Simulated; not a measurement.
## Collinear magnetic orders of hypothetical GdSn2Pd2

Aim: find out whether hypothetical GdSn2Pd2 carries moments, and which collinear order costs least.

Calculated with an electronic-structure code; PBE with U = 6 eV on Gd f; plane-wave spin-polarised DFT, collinear, default PAW files, relaxation of atoms and cell.

### 1. The starting structure

Symmetry: I4/mmm, No. 139, tetragonal system. Conventional cell: a = 4.366 Å, b = 4.366 Å, c = 10.426 Å, α = 90.00°, β = 90.00°, γ = 90.00°. Nearest to Gd lie 8 Sn at 3.33 Å and 8 Pd at 3.40 Å. Nearest to Sn lie 1 Sn at 2.50 Å and 4 Pd at 2.57 Å and 4 Gd at 3.33 Å. Pd has 4 Sn at 2.57 Å and 4 Pd at 3.09 Å and 4 Gd at 3.40 Å nearest. invented: GdGe2Pd2 (I4/mmm) with Sn for Ge. Farther neighbours are not listed.

### 2. A first, coarse relaxation

Cell and atoms are relaxed together, until forces and stress fall under their thresholds.

The input, input.yaml:

```yaml
crystal:
  lattice:
    - [-2.18279, 2.18279, 5.212818]
    - [2.18279, -2.18279, 5.212818]
    - [2.18279, 2.18279, -5.212818]
  atoms:
    - { symbol: Gd, position: [0.0, 0.0, 0.0], spin: 7.0 }
    - { symbol: Sn, position: [0.61991135, 0.61991135, 0.0] }
    - { symbol: Sn, position: [0.38008865, 0.38008865, 0.0] }
    - { symbol: Pd, position: [0.25, 0.75, 0.5] }
    - { symbol: Pd, position: [0.75, 0.25, 0.5] }
magnetization:
  spin_polarized: true
kpoints:
  mp_grid: { grid: [8, 8, 8] }
hamiltonian:
  xc: pbe
  hubbard: { sites: [{ species: Gd, l: f, u_eff: 6.0 }] }
scf:
  occupations: { method: fermi_dirac, width: 0.1 }
  lower_state_search: "off"
relax:
  adjacent_minimum: "off"
  f_tol: 0.05
  max_steps: 40
  cell: { stress_tol: 0.5 }
```

The run is started by

```console
$ dft run input.yaml --threads 2 --pin off --max-ram 5120MiB --backend cpu --events-out ev --progress --plain --runs-dir out
```

Numbers of over 12 decimals in the logs are rounded to 6 here.

What it wrote:

```text
Gd: projections on atomic orbitals take those of the free atom [Kr 4d10] 4f7 5s2 5p6 5d1 6s2, of charge +0.00 (hamiltonian.pseudopotentials.projection_atoms); the dataset's partial waves leave at most 2.5e-4 of an orbital's norm unspanned inside its sphere
Sn: projections on atomic orbitals take those of the free atom [Kr] 4d10 5s2 5p2, of charge +0.00 (hamiltonian.pseudopotentials.projection_atoms); the dataset's partial waves leave at most 5.0e-6 of an orbital's norm unspanned inside its sphere
Pd: projections on atomic orbitals take those of the free atom [Ar 3d10] 4s2 4p6 4d10, of charge +0.00 (hamiltonian.pseudopotentials.projection_atoms); the dataset's partial waves leave at most 1.0e-5 of an orbital's norm unspanned inside its sphere
Engine: dft, aarch64-unknown-linux-gnu
Pseudopotentials: kind: paw
Pseudopotential: Gd, paw, valence charge 18, recommended cutoff 420 eV (normal), Gd.paw
Pseudopotential: Sn, paw, valence charge 14, recommended cutoff 420 eV (normal), Sn.paw
Pseudopotential: Pd, paw, valence charge 18, recommended cutoff 420 eV (normal), Pd.paw
Functional definition: PBE
  parameter kappa = 0.804
  parameter beta = 0.066725
  exchange = pbe_x(kappa = kappa, mu = beta*pi^2/3)
  correlation = pbe_c(beta = beta)
Crystal: 5 atoms, lattice volume = 99.347 Å³
Basis set: ecut = 420 eV, 1961 PW (Γ), exchange–correlation on 90×90×90 points (8 copies of the dense FFT grid, shifted against one another)
Bands: 54, of which v1, the nominal top of the filled ones, is band 41 counted from 1 (40 counted from 0)
Symmetry: 16 space group operations
Space group: I4/mmm (ITA 139), of the structure as read, at distance tolerance 4.6e-5 Å
Magnetic group: BNS 139.531 (UNI 1191), of the structure as read, at distance tolerance 4.6e-5 Å
k-points: 59 of 512
Non-local potential: Gd, projectors of the file, l = 0: 3, l = 1: 2, l = 2: 2, l = 3: 3
Non-local potential: Sn, projectors of the file, l = 0: 2, l = 1: 2, l = 2: 2, l = 3: 2
Non-local potential: Pd, projectors of the file, l = 0: 2, l = 1: 2, l = 2: 2, l = 3: 1
PAW form: soft (Blöchl's): semilocal exchange-correlation on the pseudo side does not see the compensation charge
PAW one-centre angular grid: Gd, 590 points (default); XC on 64 Gauss nodes
PAW one-centre angular grid: Sn, 590 points (default); XC on 64 Gauss nodes
PAW one-centre angular grid: Pd, 590 points (default); XC on 64 Gauss nodes
Initial density: superposition of atomic densities (chi_scale 0.1, normalization cell, long waves kept (reshape's long-wave potential 0.00 eV rms))
Starting moments: Σ|m| = 7 μB on 1 of 5 sites
Initial wavefunctions: pseudopotential atomic-orbital guess
Functional: x = pbe(κ = 0.804, μ = 0.219515), c = pbe(β = 0.066725)
SCF iter   1: F=—  HF=-35345.835911 eV  |F-HF|=—  |Δ(HF+E_count)|=         —  Δρ=4.79e-1 (↑2.46e-1 ↓4.79e-1)  dr2=8.40e2  dr2_m=2.08e1  M=1.381 μB ∫|m|=1.753 μB  β_m=0.30  ethr=3.10e-3  ⟨swp⟩=6.6  Hψ=24133  notcnv=0
preconditioner: auto → Kerker (q_TF=auto, 2.642 Å⁻¹)  [metal: Δε(μ)=0.006 eV  Ē_g=14.031 eV  σ=0.100 eV  W_gap=0.01  n_scr=32 (ndim 8)  ℏωp=29.8 eV  f_vac=0.000  D(μ)=8.78/eV (n_scr^D=102)]
spin=Collinear: Kerker preconditioning applied to the charge; magnetization (m = ρ↑ − ρ↓) channel mixes plain (no charge-response kernel on spin).
SCF iter   2: F=—  HF=-35418.063863 eV  |F-HF|=—  |Δ(HF+E_count)|=    7.22e1  Δρ=5.06e-1 (↑5.06e-1 ↓2.91e-1)  dr2=6.65e2  dr2_m=1.22e1  M=1.067 μB ∫|m|=1.086 μB  β_m=0.30  ethr=3.10e-3  ⟨swp⟩=10.8  Hψ=24561  notcnv=0  defer=279
SCF iter   3: F=—  HF=-35325.454730 eV  |F-HF|=—  |Δ(HF+E_count)|=    9.26e1  Δρ=2.62e-1 (↑1.13e-1 ↓2.62e-1)  dr2=2.34e1  dr2_m=3.12e1  M=6.494 μB ∫|m|=6.615 μB  β_m=1.00  ethr=3.10e-3  ⟨swp⟩=5.3  Hψ=19298  notcnv=1  defer=216
[...]
SCF iter  13: F=—  HF=-35328.844818 eV  |F-HF|=—  |Δ(HF+E_count)|=   7.73e-7  Δρ=1.06e-5 (↑1.06e-5 ↓8.76e-6)  dr2=2.91e-7  dr2_m=3.33e-8  M=7.222 μB ∫|m|=7.304 μB  β_m=0.86  ethr=5.58e-9  ⟨swp⟩=2.0  Hψ=9602  notcnv=0  defer=205
SCF iter  14: F=-35328.844818 eV  HF=-35328.844818 eV  |F-HF|=5.58e-9  |Δ(HF+E_count)|=   1.83e-7  Δρ=2.28e-6 (↑2.12e-6 ↓2.28e-6)  dr2=2.73e-8  dr2_m=2.07e-10  M=7.222 μB ∫|m|=7.304 μB  ethr=1.22e-10  ⟨swp⟩=4.5  Hψ=21830  notcnv=0
SCF 1 converged in 14 iterations: F = -35328.844818 eV  dr2 = 2.73e-8
[...]
relax step   1: F+E_penalty+E_count = -35328.84481804 eV  Δ(F+E_penalty+E_count) = +0.000e0 eV  max|allowed force component| = 1.672e0 eV/Å  Δτ_max = 0.0000 Å  P = +15.757 GPa  Ω = 99.347 Å³  (14 SCF iters, dr2 threshold 1.00e-7 eV, accepted)
[...]
relax step   2: F+E_penalty+E_count = -35329.54082687 eV  Δ(F+E_penalty+E_count) = -6.960e-1 eV  max|allowed force component| = 1.488e-1 eV/Å  Δτ_max = 0.0783 Å  P = +1.134 GPa  Ω = 111.958 Å³  energy of the carried Pulay correction = -6.818e-3 eV  (9 SCF iters, dr2 threshold 5.00e-7 eV, accepted)
[...]
relax step   4: F+E_penalty+E_count = -35329.55312563 eV  Δ(F+E_penalty+E_count) = -7.334e-3 eV  max|allowed force component| = 2.440e-2 eV/Å  Δτ_max = 0.0000 Å  P = +0.091 GPa  Ω = 113.105 Å³  stress off target by 1.25e-1 GPa  SCF on the basis re-selected at this cell (its energy is not comparable with the rows above)  (7 SCF iters)
basis re-selected at this cell: Δ(F+E_penalty+E_count) = -7.334e-3 eV, ΔP = +0.021 GPa vs the last step (what re-selecting the basis moved, of the pressure what is left beyond the Pulay correction that the steps carried, after the strain that the cell walked since its last selection, with what the two solves' SCF thresholds leave and, on support functions, any second-order correction that the steps lacked; it is no m [...]
SCF converged after 7 iterations
Magnetization: 7.3181 μB (44.6590 up, 37.3410 down)
Absolute magnetization: 7.3889 μB (∫|ρ↑−ρ↓|, with the PAW one-centre terms)
Spin contamination: 0.0638 ħ² per cell (⟨S²⟩ above its minimum at these occupations)
Per-site moments (μB) at R_I (Å): [(7.189136, 1.445156), (-0.0072238, 1.089617), (-0.0072238, 1.089617), (0.00769919, 1.089617), (0.00769919, 1.089617)]
Free energy (F): -35329.553126 eV
Harris-Foulkes:  -35329.553126 eV  (|F-HF|=3.49e-10)
Internal energy: -35329.462831 eV  (E = F + TS)
E sigma→0 (E₀):  -35329.507978 eV
Entropy (-TS):   -0.090295 eV (-18.059 meV/atom)
Fermi energy:    14.061389 eV
--- Per-component energies (eV) ---
  E_band       = -601.751386
  E_kinetic    = 1807.908207
  E_local      = -8501.041144  (includes V_loc(G=0)·N_el)
  E_nonlocal   = 656.198656
  E_hartree    = 3903.848766
  E_xc         = -1336.142295
  E_vxc        = -869.448732  (∫ρ·V_xc dr)
  E_hubbard    = 0.047943  (on-site DFT+U / exact-exchange correction)
  E_vhub       = -20.940173  (the Hubbard potential's part of the band-sum identity)
  E_paw        = -22227.821391  (= ΣΔE_a)
  E_vpaw       = -1482.125564  (= ΣTr[D̂ρ^β])
  E_aug_tail   = 0.000418  (compensation charges beyond the density's cutoff)
  E_ewald      = -9632.461991
  E_smearing   = -0.090295  (= −TS)
  E_closure    = -0.000000  (closes the sum)
  Σ components = -35329.553126   (vs F -35329.553126, Δ=0.00e0)
--- Forces (eV/Å), atoms counted from 1 ---
  atom   1  Gd    -0.00000000     0.00000000     0.00000000
  atom   2  Sn     0.00000000     0.00000000     0.02440096
  atom   3  Sn     0.00000000     0.00000000    -0.02440096
  atom   4  Pd     0.00000000     0.00000000     0.00000000
  atom   5  Pd    -0.00000000     0.00000000     0.00000000
  max |Σ_I F_I| component: 4.86e-17 eV/Å
--- Stress (GPa, compression-positive) ---
        0.124777       0.000000       0.000000
        0.000000       0.124777      -0.000000
        0.000000       0.000000       0.024313
  P = ⅓ Tr σ = 0.0913 GPa (0.913 kbar)
Occupation matrices written to <dir>
--- Relaxed structure (3 steps of the walk, 3 accepted, 1 SCFs on fresh bases) ---
  F+E_penalty+E_count = -35329.55312563 eV   max|allowed force component| = 2.440e-2 eV/Å   (the final SCF, on the basis selected at the relaxed cell)
  cell:  # Å, volume = 113.1046 Å³
    - [-2.273934, 2.273934, 5.468456]
    - [2.273934, -2.273934, 5.468456]
    - [2.273934, 2.273934, -5.468456]
  atoms:
    - { symbol: Gd, position: [-2.7454380100760586e-19, -2.7454380100760586e-19, 0] }
    - { symbol: Sn, position: [0.627100, 0.627100, 0] }
    - { symbol: Sn, position: [0.372900, 0.372900, 0] }
    - { symbol: Pd, position: [0.25, 0.75, 0.5] }
    - { symbol: Pd, position: [0.75, 0.25, 0.5] }
```

The job ended after 1.8 min (2 threads of Arm Neoverse V1, shared host; peak memory 1 GiB).

The steps of the relaxation:

```
step  energy less that of the first step (eV)  largest force component (eV/Å)  pressure (GPa)  volume (Å³)
   1                                   0.0000                          1.6724           15.76        99.35
   2                                  -0.6960                          0.1488            1.13       111.96
   3                                  -0.7010                          0.0219            0.07       113.10
  4*                                  -0.7083                          0.0244            0.09       113.10
```

Relaxation steps marked * repeat the geometry before them on a plane-wave basis chosen anew for their cell, so energy and pressure can jump there.

Forces are held to the 16 operations that the run works with; a distortion that breaks them can't arise in this run.

```
conventional cell, symmetrised  before   after   change
                         a (Å)   4.366   4.548   +4.2 %
                         b (Å)   4.366   4.548   +4.2 %
                         c (Å)  10.426  10.937   +4.9 %
              volume (Å³/atom)   19.87   22.62  +13.8 %
```

The atoms that moved most (Å, as changes of fractional coordinates times the final cell):

```csv
atom,dx,dy,dz,length
Sn2,0.000,0.000,0.079,0.079
Sn3,0.000,0.000,-0.079,0.079
```

Final coordinates:

```cif
data_structure
_symmetry_space_group_name_H-M 'P 1'
_symmetry_Int_Tables_number 1
_cell_length_a 6.3439
_cell_length_b 6.3439
_cell_length_c 6.3439
_cell_angle_alpha 137.991
_cell_angle_beta 137.991
_cell_angle_gamma 60.917
_cell_volume 113.10
loop_
_atom_site_label
_atom_site_type_symbol
_atom_site_fract_x
_atom_site_fract_y
_atom_site_fract_z
_atom_site_occupancy
Gd1 Gd 0.00000 0.00000 0.00000 1
Sn2 Sn 0.62710 0.62710 0.00000 1
Sn3 Sn 0.37290 0.37290 0.00000 1
Pd4 Pd 0.25000 0.75000 0.50000 1
Pd5 Pd 0.75000 0.25000 0.50000 1
```

The relaxation ends with a largest force component of 0.024 eV/Å and a pressure of 0.09 GPa.

### 3. Relaxing the structure

This relaxation starts from the cell in which the run before ended, with a plane-wave basis chosen for that cell.

input.yaml, the sections that differ from step 2:

```yaml
crystal:
  lattice:
    - [-2.27393397, 2.27393397, 5.46845624]
    - [2.27393397, -2.27393397, 5.46845624]
    - [2.27393397, 2.27393397, -5.46845624]
  atoms:
    - { symbol: Gd, position: [0.0, 0.0, 0.0], spin: 7.0 }
    - { symbol: Sn, position: [0.62710002, 0.62710002, 0.0] }
    - { symbol: Sn, position: [0.37289998, 0.37289998, 0.0] }
    - { symbol: Pd, position: [0.25, 0.75, 0.5] }
    - { symbol: Pd, position: [0.75, 0.25, 0.5] }
kpoints:
  mp_grid: { grid: [10, 10, 10] }
relax:
  adjacent_minimum: "off"
  f_tol: 0.01
  max_steps: 60
  cell: {}
# magnetization, hamiltonian, scf: as in step 2
```

What it wrote:

```text
[...]
Crystal: 5 atoms, lattice volume = 113.105 Å³
Basis set: ecut = 420 eV, 2203 PW (Γ), exchange–correlation on 90×90×90 points (8 copies of the dense FFT grid, shifted against one another)
Bands: 54, of which v1, the nominal top of the filled ones, is band 41 counted from 1 (40 counted from 0)
Symmetry: 16 space group operations
[...]
k-points: 102 of 1000
[...]
Starting moments: Σ|m| = 7 μB on 1 of 5 sites
[...]
SCF iter   1: F=—  HF=-35348.567946 eV  |F-HF|=—  |Δ(HF+E_count)|=         —  Δρ=4.74e-1 (↑2.39e-1 ↓4.74e-1)  dr2=9.45e2  dr2_m=2.39e1  M=1.353 μB ∫|m|=1.856 μB  β_m=0.30  ethr=3.10e-3  ⟨swp⟩=6.3  Hψ=41130  notcnv=0
[...]
SCF iter  15: F=-35329.555937 eV  HF=-35329.555937 eV  |F-HF|=7.84e-9  |Δ(HF+E_count)|=   1.99e-9  Δρ=1.52e-6 (↑1.52e-6 ↓1.41e-6)  dr2=9.71e-9  dr2_m=3.26e-10  M=7.291 μB ∫|m|=7.375 μB  ethr=1.22e-10  ⟨swp⟩=4.1  Hψ=35791  notcnv=0
SCF 1 converged in 15 iterations: F = -35329.555937 eV  dr2 = 9.71e-9
[...]
relax step   1: F+E_penalty+E_count = -35329.55593668 eV  Δ(F+E_penalty+E_count) = +0.000e0 eV  max|allowed force component| = 1.811e-2 eV/Å  Δτ_max = 0.0000 Å  P = +0.061 GPa  Ω = 113.105 Å³  (15 SCF iters, dr2 threshold 1.00e-7 eV, accepted)
[...]
relax step   2: F+E_penalty+E_count = -35329.55595049 eV  Δ(F+E_penalty+E_count) = -1.381e-5 eV  max|allowed force component| = 1.549e-2 eV/Å  Δτ_max = 0.0036 Å  P = -0.060 GPa  Ω = 113.310 Å³  energy of the carried Pulay correction = -8.551e-5 eV  (7 SCF iters, dr2 threshold 2.05e-8 eV, accepted)
[...]
relax step   4: F+E_penalty+E_count = -35329.55610323 eV  Δ(F+E_penalty+E_count) = -5.049e-5 eV  max|allowed force component| = 1.199e-3 eV/Å  Δτ_max = 0.0014 Å  P = +0.013 GPa  Ω = 113.239 Å³  energy of the carried Pulay correction = -5.628e-5 eV  (6 SCF iters, dr2 threshold 1.56e-8 eV, accepted)
[...]
relax step   5: F+E_penalty+E_count = -35329.55616278 eV  Δ(F+E_penalty+E_count) = -5.955e-5 eV  max|allowed force component| = 1.141e-3 eV/Å  Δτ_max = 0.0000 Å  P = +0.013 GPa  Ω = 113.239 Å³  stress off target by 1.45e-2 GPa  SCF on the basis re-selected at this cell (its energy is not comparable with the rows above)  (5 SCF iters)
[...]
SCF converged after 5 iterations
Magnetization: 7.2890 μB (44.6445 up, 37.3555 down)
Absolute magnetization: 7.3748 μB (∫|ρ↑−ρ↓|, with the PAW one-centre terms)
[...]
Per-site moments (μB) at R_I (Å): [(7.184079, 1.447891), (-0.00824372, 1.089405), (-0.00824372, 1.089405), (0.00241206, 1.089405), (0.00241206, 1.089405)]
Free energy (F): -35329.556163 eV
[...]
Internal energy: -35329.470381 eV  (E = F + TS)
E sigma→0 (E₀):  -35329.513272 eV
Entropy (-TS):   -0.085782 eV (-17.156 meV/atom)
Fermi energy:    14.052681 eV
[...]
--- Forces (eV/Å), atoms counted from 1 ---
  atom   1  Gd    -0.00000000     0.00000000     0.00000000
  atom   2  Sn     0.00000000    -0.00000000    -0.00114098
  atom   3  Sn     0.00000000    -0.00000000     0.00114098
  atom   4  Pd     0.00000000    -0.00000000     0.00000000
  atom   5  Pd    -0.00000000    -0.00000000     0.00000000
  max |Σ_I F_I| component: 3.12e-17 eV/Å
--- Stress (GPa, compression-positive) ---
        0.014504       0.000000       0.000000
        0.000000       0.014504       0.000000
       -0.000000       0.000000       0.009968
  P = ⅓ Tr σ = 0.0130 GPa (0.130 kbar)
Occupation matrices written to <dir>
--- Relaxed structure (4 steps of the walk, 4 accepted, 1 SCFs on fresh bases) ---
[...]
cell:  # Å, volume = 113.2395 Å³
    - [-2.278769, 2.278769, 5.451765]
    - [2.278769, -2.278769, 5.451765]
    - [2.278769, 2.278769, -5.451765]
  atoms:
    - { symbol: Gd, position: [0, 0, 0] }
    - { symbol: Sn, position: [0.627570, 0.627570, 0] }
    - { symbol: Sn, position: [0.372430, 0.372430, 0] }
    - { symbol: Pd, position: [0.250000, 0.75, 0.5] }
    - { symbol: Pd, position: [0.75, 0.250000, 0.5] }
```

The job ended after 3.5 min (2 threads; peak memory 1.4 GiB; 6.9 min of CPU time).

Step by step:

```csv
step,energy less that of the first step (eV),largest force component (eV/Å),pressure (GPa),volume (Å³)
1,0.0000,0.0181,0.06,113.10
2,0.0000,0.0155,-0.06,113.31
3,-0.0001,0.0030,-0.03,113.27
4,-0.0002,0.0012,0.01,113.24
5*,-0.0002,0.0011,0.01,113.24
```

Relaxation steps marked * repeat the geometry before them on a plane-wave basis chosen anew for their cell, so energy and pressure can jump there.

Forces are held to the 16 operations that the run works with; a distortion that breaks them can't arise in this run.

```
conventional cell, symmetrised  before   after  change
                         a (Å)   4.548   4.558  +0.2 %
                         b (Å)   4.548   4.558  +0.2 %
                         c (Å)  10.937  10.904  -0.3 %
              volume (Å³/atom)   22.62   22.65  +0.1 %
```

Final coordinates:

```xyz
5
Lattice="-2.2788 2.2788 5.4518 2.2788 -2.2788 5.4518 2.2788 2.2788 -5.4518" Properties=species:S:1:pos:R:3 pbc="T T T"
Gd    0.0000    0.0000    0.0000
Sn    0.0000    0.0000    6.8427
Sn    0.0000    0.0000    4.0608
Pd    2.2788    0.0000    2.7259
Pd    0.0000    2.2788    2.7259
```

### 4. Run 1 (ferro +)

The density is converged from the given moments; the state reached depends on that start.

All moments start parallel, the simplest order.

input.yaml, the sections that differ from step 3:

```yaml
crystal:
  lattice:
    - [-2.27876923, 2.27876923, 5.45176471]
    - [2.27876923, -2.27876923, 5.45176471]
    - [2.27876923, 2.27876923, -5.45176471]
  atoms:
    - { symbol: Gd, position: [0.0, 0.0, 0.0], spin: 7.0 }
    - { symbol: Sn, position: [0.62757033, 0.62757033, 0.0] }
    - { symbol: Sn, position: [0.37242967, 0.37242967, 0.0] }
    - { symbol: Pd, position: [0.25, 0.75, 0.5] }
    - { symbol: Pd, position: [0.75, 0.25, 0.5] }
checkpoint:
  write: ground.run
  compress: false
  write_wavefunctions: false
  write_every: 100000
# magnetization, kpoints, hamiltonian, scf: as in step 3
# relax: removed
```

What it wrote:

```text
[...]
Crystal: 5 atoms, lattice volume = 113.239 Å³
Basis set: ecut = 420 eV, 2203 PW (Γ)
Bands: 54, of which v1, the nominal top of the filled ones, is band 41 counted from 1 (40 counted from 0)
Symmetry: 16 space group operations
[...]
k-points: 102 of 1000
[...]
Starting moments: Σ|m| = 7 μB on 1 of 5 sites
[...]
SCF iter   1: F=—  HF=-35348.387277 eV  |F-HF|=—  |Δ(HF+E_count)|=         —  Δρ=4.73e-1 (↑2.38e-1 ↓4.73e-1)  dr2=9.40e2  dr2_m=2.39e1  M=1.346 μB ∫|m|=1.850 μB  β_m=0.30  ethr=3.10e-3  ⟨swp⟩=6.3  Hψ=41105  notcnv=0
[...]
SCF iter  15: F=-35329.556167 eV  HF=-35329.556167 eV  |F-HF|=7.33e-9  |Δ(HF+E_count)|=   1.70e-9  Δρ=1.47e-6 (↑1.47e-6 ↓1.36e-6)  dr2=8.96e-9  dr2_m=3.11e-10  M=7.289 μB ∫|m|=7.374 μB  ethr=1.22e-10  ⟨swp⟩=11.0  Hψ=39364  notcnv=0
SCF 1 converged in 15 iterations: F = -35329.556167 eV  dr2 = 8.96e-9
[...]
SCF converged after 15 iterations
Magnetization: 7.2890 μB (44.6445 up, 37.3555 down)
Absolute magnetization: 7.3749 μB (∫|ρ↑−ρ↓|, with the PAW one-centre terms)
[...]
Per-site moments (μB) at R_I (Å): [(7.184078, 1.447891), (-0.00824447, 1.089405), (-0.00824447, 1.089405), (0.00241189, 1.089405), (0.00241189, 1.089405)]
Free energy (F): -35329.556167 eV
[...]
Internal energy: -35329.470387 eV  (E = F + TS)
E sigma→0 (E₀):  -35329.513277 eV
Entropy (-TS):   -0.085781 eV (-17.156 meV/atom)
Fermi energy:    14.052676 eV
[...]
Occupation matrices written to <dir>
```

The job ended after 71 s (2 threads; peak memory 1.2 GiB; 2.3 min of CPU time).

Reading the cycles: dr2 is the Hartree energy of the density residual (eV), the measure of convergence; HF is the Harris–Foulkes estimate of the energy, which meets the free energy F at convergence.

Site moment by atom:

```
atom  site moment (μB)
 Gd1              7.18
 Sn2             -0.01
 Sn3             -0.01
 Pd4              0.00
 Pd5              0.00
```

The run ends ferromagnetic, with moments up to 7.18 μB.

[end of part 1 of 2]

[Logs and program files are shortened in this print: banners, set-up blocks, solver, clock and traceback lines can be left out without a mark of their own.]

[Logs are printed without paths, hosts, clocks, repeated set-up lines and the standing remarks that a program may print on its own settings, such as how far it seeks lower states.]

[Hosts, paths, dates, database ids (printed as entryN), source tags and the programs' standing remarks are cut or masked in the printed files.]

[Where a cell is said to come from a database of computed structures, the database is the Materials Project.]
